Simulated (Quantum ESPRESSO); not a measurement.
# The valence band of MnSb as photoemission sees it, part 2 of 19

What would valence photoemission of MnSb look like, and what sets its shape?

Quantum ESPRESSO 7.5; DFT, PBE, plane waves, ultrasoft GBRV pseudopotentials, scalar-relativistic (the session's first sound run).

So far: The structure; The base run: self-consistent run.

The database entry behind the starting cell differs from later determinations by our own check (a about 0.5 % long), so it need not match the best structure at ambient conditions.

### 3. The base run: levels for the DOS

The levels for the density of states are solved on the fixed potential, without another SCF cycle.

Contents of nscf.in:

```
&control
  calculation = 'nscf'
  prefix = 'pes'
  outdir = './tmp'
  pseudo_dir = './pp'
  verbosity = 'high'
/
&system
  ibrav = 0
  nat = 4
  ntyp = 2
  ecutwfc = 40.0
  ecutrho = 200.0
  occupations = 'smearing'
  nbnd = 44
  smearing = 'fd'
  degauss = 0.00367
  nspin = 2
  starting_magnetization(2) = 0.267
/
&electrons
  conv_thr = 2.4e-08
  mixing_beta = 0.3
  electron_maxstep = 120
  diago_full_acc = .true.
/
ATOMIC_SPECIES
Sb 121.7600 sb_pbe_v1.4.uspp.F.UPF
Mn 54.9380 mn_pbe_v1.5.uspp.F.UPF
CELL_PARAMETERS angstrom
 4.150000000 0.000000000 0.000000000
 -2.075000000 3.594005426 0.000000000
 0.000000000 0.000000000 5.780000000
ATOMIC_POSITIONS crystal
Sb 0.666666667 0.333333333 0.750000000
Sb 0.333333333 0.666666667 0.250000000
Mn 0.000000000 0.000000000 0.500000000
Mn 0.000000000 0.000000000 0.000000000
K_POINTS automatic
18 18 10 0 0 0
```

The run is started by

```bash
OMP_NUM_THREADS=1 mpirun -n 4 pw.x -nk 4 -in nscf.in > nscf.out
```

The log of the run:

```text
[banner, memory and clock lines left out]
Program PWSCF v.7.5 starts

          URL

     Atomic positions and unit cell read from directory:
     ./tmp/pes.save/

     Message from routine setup:
     using ibrav=0 with symmetry is DISCOURAGED, use correct ibrav instead

     G-vector sticks info

     bravais-lattice index     =            0
     lattice parameter (alat)  =       7.8424  a.u.
     unit-cell volume          =     581.7699 (a.u.)^3
     number of atoms/cell      =            4
     number of atomic types    =            2
     number of electrons       =        60.00
     number of Kohn-Sham states=           44
     kinetic-energy cutoff     =      40.0000  Ry
     charge density cutoff     =     200.0000  Ry
     Exchange-correlation=  SLA  PW   PBX  PBC
                           (   1   4   3   4   0   0   0)

     celldm(1)=   7.842363  celldm(2)=   0.000000  celldm(3)=   0.000000
     celldm(4)=   0.000000  celldm(5)=   0.000000  celldm(6)=   0.000000

     crystal axes: (cart. coord. in units of alat)
               a(1) = (   1.000000   0.000000   0.000000 )
               a(2) = (  -0.500000   0.866025   0.000000 )
               a(3) = (   0.000000   0.000000   1.392771 )

     reciprocal axes: (cart. coord. in units 2 pi/alat)
               b(1) = (  1.000000  0.577350 -0.000000 )
               b(2) = (  0.000000  1.154701  0.000000 )
               b(3) = (  0.000000 -0.000000  0.717993 )

     PseudoPot. # 1 for Sb read from file:
     ./pp/sb_pbe_v1.4.uspp.F.UPF
     Pseudo is Ultrasoft + core correction, Zval = 15.0
     Generated by new atomic code, or converted to UPF format
     Using radial grid of  891 points,  6 beta functions with:
                l(1) =   0
                l(2) =   0
                l(3) =   1
                l(4) =   1
                l(5) =   2
                l(6) =   2
     Q(r) pseudized with  8 coefficients,  rinner =    1.350   1.350   1.350
                                                       1.350   1.350

     PseudoPot. # 2 for Mn read from file:
     ./pp/mn_pbe_v1.5.uspp.F.UPF
     Pseudo is Ultrasoft + core correction, Zval = 15.0
     Generated by new atomic code, or converted to UPF format
     Using radial grid of  859 points,  6 beta functions with:
                l(1) =   0
                l(2) =   0
                l(3) =   1
                l(4) =   1
                l(5) =   2
                l(6) =   2
     Q(r) pseudized with  8 coefficients,  rinner =    0.950   0.950   0.950
                                                       0.950   0.950

     atomic species   valence    mass     pseudopotential
     Sb               15.00   121.76000     Sb( 1.00)
     Mn               15.00    54.93800     Mn( 1.00)

     Starting magnetic structure
     atomic species   magnetization
     Sb              0.000
     Mn              0.267

     24 Sym. Ops., with inversion, found (12 have fractional translation)

                                    s                        frac. trans.

      isym =  1     identity

 cryst.   s( 1) = (     1          0          0      )
                  (     0          1          0      )
                  (     0          0          1      )

 cart.    s( 1) = (  1.0000000  0.0000000  0.0000000 )
                  (  0.0000000  1.0000000  0.0000000 )
                  (  0.0000000  0.0000000  1.0000000 )

      isym =  2     180 deg rotation - cart. axis [0,0,1]

 cryst.   s( 2) = (    -1          0          0      )    f =(  0.0000000 )
                  (     0         -1          0      )       (  0.0000000 )
                  (     0          0          1      )       (  0.5000000 )

 cart.    s( 2) = ( -1.0000000 -0.0000000  0.0000000 )    f =(  0.0000000 )
                  (  0.0000000 -1.0000000  0.0000000 )       (  0.0000000 )
                  (  0.0000000  0.0000000  1.0000000 )       (  0.6963855 )

      isym =  3     180 deg rotation - cart. axis [0,1,0]

 cryst.   s( 3) = (    -1          0          0      )    f =( -0.0000000 )
                  (     1          1          0      )       (  0.0000000 )
                  (     0          0         -1      )       (  0.5000000 )

 cart.    s( 3) = ( -1.0000000  0.0000000  0.0000000 )    f =( -0.0000000 )
                  (  0.0000000  1.0000000  0.0000000 )       (  0.0000000 )
                  (  0.0000000  0.0000000 -1.0000000 )       (  0.6963855 )

      isym =  4     180 deg rotation - cart. axis [1,0,0]

 cryst.   s( 4) = (     1          0          0      )
                  (    -1         -1          0      )
                  (     0          0         -1      )

 cart.    s( 4) = (  1.0000000 -0.0000000  0.0000000 )
                  (  0.0000000 -1.0000000  0.0000000 )
                  (  0.0000000  0.0000000 -1.0000000 )

      isym =  5      60 deg rotation - cryst. axis [0,0,1]

 cryst.   s( 5) = (     1          1          0      )    f =( -0.0000000 )
                  (    -1          0          0      )       (  0.0000000 )
                  (     0          0          1      )       (  0.5000000 )

 cart.    s( 5) = (  0.5000000 -0.8660254  0.0000000 )    f =( -0.0000000 )
                  (  0.8660254  0.5000000  0.0000000 )       (  0.0000000 )
                  (  0.0000000  0.0000000  1.0000000 )       (  0.6963855 )

      isym =  6      60 deg rotation - cryst. axis [0,0,-1]

 cryst.   s( 6) = (     0         -1          0      )    f =( -0.0000000 )
                  (     1          1          0      )       (  0.0000000 )
                  (     0          0          1      )       (  0.5000000 )

 cart.    s( 6) = (  0.5000000  0.8660254  0.0000000 )    f =( -0.0000000 )
                  ( -0.8660254  0.5000000  0.0000000 )       (  0.0000000 )
                  (  0.0000000  0.0000000  1.0000000 )       (  0.6963855 )

      isym =  7     120 deg rotation - cryst. axis [0,0,1]

 cryst.   s( 7) = (     0          1          0      )
                  (    -1         -1          0      )
                  (     0          0          1      )

 cart.    s( 7) = ( -0.5000000 -0.8660254  0.0000000 )
                  (  0.8660254 -0.5000000  0.0000000 )
                  (  0.0000000  0.0000000  1.0000000 )

      isym =  8     120 deg rotation - cryst. axis [0,0,-1]

 cryst.   s( 8) = (    -1         -1          0      )
                  (     1          0          0      )
                  (     0          0          1      )

 cart.    s( 8) = ( -0.5000000  0.8660254  0.0000000 )
                  ( -0.8660254 -0.5000000  0.0000000 )
                  (  0.0000000  0.0000000  1.0000000 )

      isym =  9     180 deg rotation - cryst. axis [1,-1,0]

[...]
Computing kpt #:     3  of   111 on this pool

     Computing kpt #:     4  of   111 on this pool

     Computing kpt #:     5  of   111 on this pool

     Computing kpt #:     6  of   111 on this pool

     Computing kpt #:     7  of   111 on this pool

     Computing kpt #:     8  of   111 on this pool

     Computing kpt #:     9  of   111 on this pool

     Computing kpt #:    10  of   111 on this pool

     Computing kpt #:    11  of   111 on this pool

     Computing kpt #:    12  of   111 on this pool

     Computing kpt #:    13  of   111 on this pool

     Computing kpt #:    14  of   111 on this pool

     Computing kpt #:    15  of   111 on this pool

     Computing kpt #:    16  of   111 on this pool

[...]
Computing kpt #:   104  of   111 on this pool

     Computing kpt #:   105  of   111 on this pool

     Computing kpt #:   106  of   111 on this pool

     Computing kpt #:   107  of   111 on this pool

     Computing kpt #:   108  of   111 on this pool

     Computing kpt #:   109  of   111 on this pool

     Computing kpt #:   110  of   111 on this pool

     Computing kpt #:   111  of   111 on this pool

     ethr =  4.00E-11,  avg # of iterations = 33.3

     End of band structure calculation

 ------ SPIN UP ------------

          k = 0.0000 0.0000 0.0000 (  2499 PWs)   bands (ev):

   -69.0413 -69.0345 -37.8731 -37.8731 -37.8657 -37.8657 -37.6498 -37.5704
   -16.7321 -16.7321 -16.7121 -16.7103 -16.7097 -16.7097 -16.6988 -16.6988
   -16.6976 -16.6976   0.5978   3.5746   6.5290   8.2498   8.2498   8.8786
     9.2036   9.2036   9.4981   9.4981  10.2319  10.2319  11.5807  12.6108
    12.6108  14.3757  14.3757  14.7439  15.1385  16.3976  17.7856  17.7856
    19.3946  19.3946  20.3568  21.1057

     occupation numbers
     1.0000   1.0000   1.0000   1.0000   1.0000   1.0000   1.0000   1.0000
     1.0000   1.0000   1.0000   1.0000   1.0000   1.0000   1.0000   1.0000
     1.0000   1.0000   1.0000   1.0000   1.0000   1.0000   1.0000   1.0000
     1.0000   1.0000   1.0000   1.0000   1.0000   1.0000   1.0000   0.0001
     0.0001   0.0000   0.0000   0.0000   0.0000   0.0000   0.0000   0.0000
     0.0000   0.0000   0.0000   0.0000

          k = 0.0000 0.0000 0.0718 (  2506 PWs)   bands (ev):

   -69.0412 -69.0347 -37.8730 -37.8730 -37.8659 -37.8659 -37.6479 -37.5724
   -16.7317 -16.7317 -16.7120 -16.7106 -16.7106 -16.7103 -16.6985 -16.6985
   -16.6976 -16.6976   0.6399   3.4008   6.7511   8.2754   8.2754   8.9040
     9.2200   9.2200   9.4665   9.4665  10.1763  10.1763  11.5317  12.6969
    12.6969  14.3615  14.3615  14.4051  15.2195  16.6014  17.7344  17.7344
    19.1504  19.1504  20.2042  21.2683

     occupation numbers
     1.0000   1.0000   1.0000   1.0000   1.0000   1.0000   1.0000   1.0000
[...]
0.0000   0.0000   0.0000   0.0000

          k = 0.0000 0.0000 0.1436 (  2476 PWs)   bands (ev):

[...]
18.6645  18.6645  19.8699  20.5521

     occupation numbers
[...]
0.0000   0.0000   0.0000   0.0000

          k = 0.0000 0.0000 0.2154 (  2470 PWs)   bands (ev):

[...]
18.1845  18.1845  19.5173  19.7074

     occupation numbers
[...]
0.0000   0.0000   0.0000   0.0000

          k = 0.0000 0.0000 0.2872 (  2452 PWs)   bands (ev):

[...]
17.8066  17.8066  19.2005  19.2323

     occupation numbers
[...]
0.0000   0.0000   0.0000   0.0000

          k = 0.0000 0.0000-0.3590 (  2422 PWs)   bands (ev):

[...]
17.5702  17.5702  19.0851  19.0851

     occupation numbers
[...]
0.0000   0.0000   0.0000   0.0000

          k = 0.0000 0.0642 0.0000 (  2487 PWs)   bands (ev):

[...]
19.0431  19.2216  19.9727  21.3013

     occupation numbers
[...]
0.0000   0.0000   0.0000   0.0000

          k = 0.0000 0.0642 0.0718 (  2490 PWs)   bands (ev):

[...]
18.7900  19.0711  20.1053  21.1684

     occupation numbers
[...]
0.0000   0.0000   0.0000   0.0000

          k = 0.0000 0.0642 0.1436 (  2483 PWs)   bands (ev):

[...]
occupation numbers
[...]
k = 0.0000 0.0642 0.2154 (  2467 PWs)   bands (ev):

[...]
occupation numbers
[...]
k = 0.0000 0.0642 0.2872 (  2459 PWs)   bands (ev):

[...]
occupation numbers
[...]
k = 0.0000 0.0642-0.3590 (  2450 PWs)   bands (ev):

[...]
occupation numbers
[...]
k = 0.0000 0.1283 0.0000 (  2481 PWs)   bands (ev):

[...]
occupation numbers
[...]
k = 0.0000 0.1283 0.0718 (  2484 PWs)   bands (ev):

[...]
occupation numbers
[...]
k = 0.0000 0.1283 0.1436 (  2477 PWs)   bands (ev):

[...]
occupation numbers
[...]
k = 0.0000 0.1283 0.2154 (  2473 PWs)   bands (ev):

[...]
occupation numbers
[...]
k = 0.0000 0.1283 0.2872 (  2461 PWs)   bands (ev):

[...]
k = 0.0000 0.1283-0.3590 (  2456 PWs)   bands (ev):

[...]
k = 0.0000 0.1925 0.0000 (  2480 PWs)   bands (ev):

[...]
k = 0.0000 0.1925-0.3590 (  2468 PWs)   bands (ev):

[...]
k = 0.0000 0.2566-0.3590 (  2486 PWs)   bands (ev):

[...]
k = 0.0000 0.3208-0.3590 (  2490 PWs)   bands (ev):

[...]
[... cut ...]
  1.0000   1.0000   1.0000
[...]
k = 0.1111 0.2566-0.3590 (  2482 PWs)   bands (ev):

[...]
k = 0.1111 0.3208-0.3590 (  2488 PWs)   bands (ev):

[...]
k = 0.1111 0.3849 0.0718 (  2481 PWs)   bands (ev):

[...]
occupation numbers
[...]
k = 0.1111 0.3849 0.1436 (  2482 PWs)   bands (ev):

[...]
occupation numbers
[...]
k = 0.1111 0.3849 0.2154 (  2482 PWs)   bands (ev):

[...]
occupation numbers
[...]
k = 0.1111 0.3849 0.2872 (  2485 PWs)   bands (ev):

[...]
occupation numbers
[...]
k = 0.1111 0.3849-0.3590 (  2490 PWs)   bands (ev):

[...]
20.1365  20.1365  21.7799  21.7799

     occupation numbers
[...]
0.0000   0.0000   0.0000   0.0000

          k = 0.1111 0.4491 0.0000 (  2469 PWs)   bands (ev):

[...]
20.4597  22.5679  22.9586  23.3722

     occupation numbers
[...]
0.0000   0.0000   0.0000   0.0000

          k = 0.1111 0.4491 0.0718 (  2477 PWs)   bands (ev):

[...]
20.4985  22.0604  22.9369  23.3285

     occupation numbers
[...]
0.0000   0.0000   0.0000   0.0000

          k = 0.1111 0.4491 0.1436 (  2482 PWs)   bands (ev):

[...]
20.6057  21.5711  22.5320  22.9544

     occupation numbers
[...]
1.0000   1.0000   1.0000   1.0000   1.0000   1.0000   1.0000   1.0000
     1.0000   1.0000   1.0000   1.0000   1.0000   1.0000   1.0000   1.0000
     1.0000   1.0000   0.9995   0.0000   0.0000   0.0000   0.0000   0.0000
     0.0000   0.0000   0.0000   0.0000   0.0000   0.0000   0.0000   0.0000
     0.0000   0.0000   0.0000   0.0000

          k = 0.1111 0.4491 0.2154 (  2488 PWs)   bands (ev):

   -65.1981 -65.1934 -34.0647 -34.0637 -34.0591 -34.0583 -33.9951 -33.9390
   -16.7582 -16.7558 -16.7515 -16.7420 -16.7392 -16.7372 -16.7269 -16.7268
   -16.7229 -16.7218   2.2877   3.0152   7.2379   7.9601   9.3453  10.0257
    10.2851  10.8100  11.9738  12.6951  12.9113  13.0607  13.1987  13.376
```

Run time: 2 min. Hardware: 4 MPI ranks of Arm Neoverse V2, shared host; 7.9 min of CPU time.

(Part 2 of 19 ends here.)

[Logs are printed without paths, hosts, clocks, repeated set-up lines and the standing remarks that a program may print on its own settings, such as how far it seeks lower states.]

[Hosts, paths, dates, database ids (printed as entryN), source tags and the programs' standing remarks are cut or masked in the printed files.]

[Maps of the electrostatic potential energy from the unnamed code leave out the sawtooth potential of an applied field or a dipole correction, so their vacuum need not be flat; work functions include it.]

[Peak lists hold at most the 14 tallest peaks of each spectrum; further lines can be left out.]
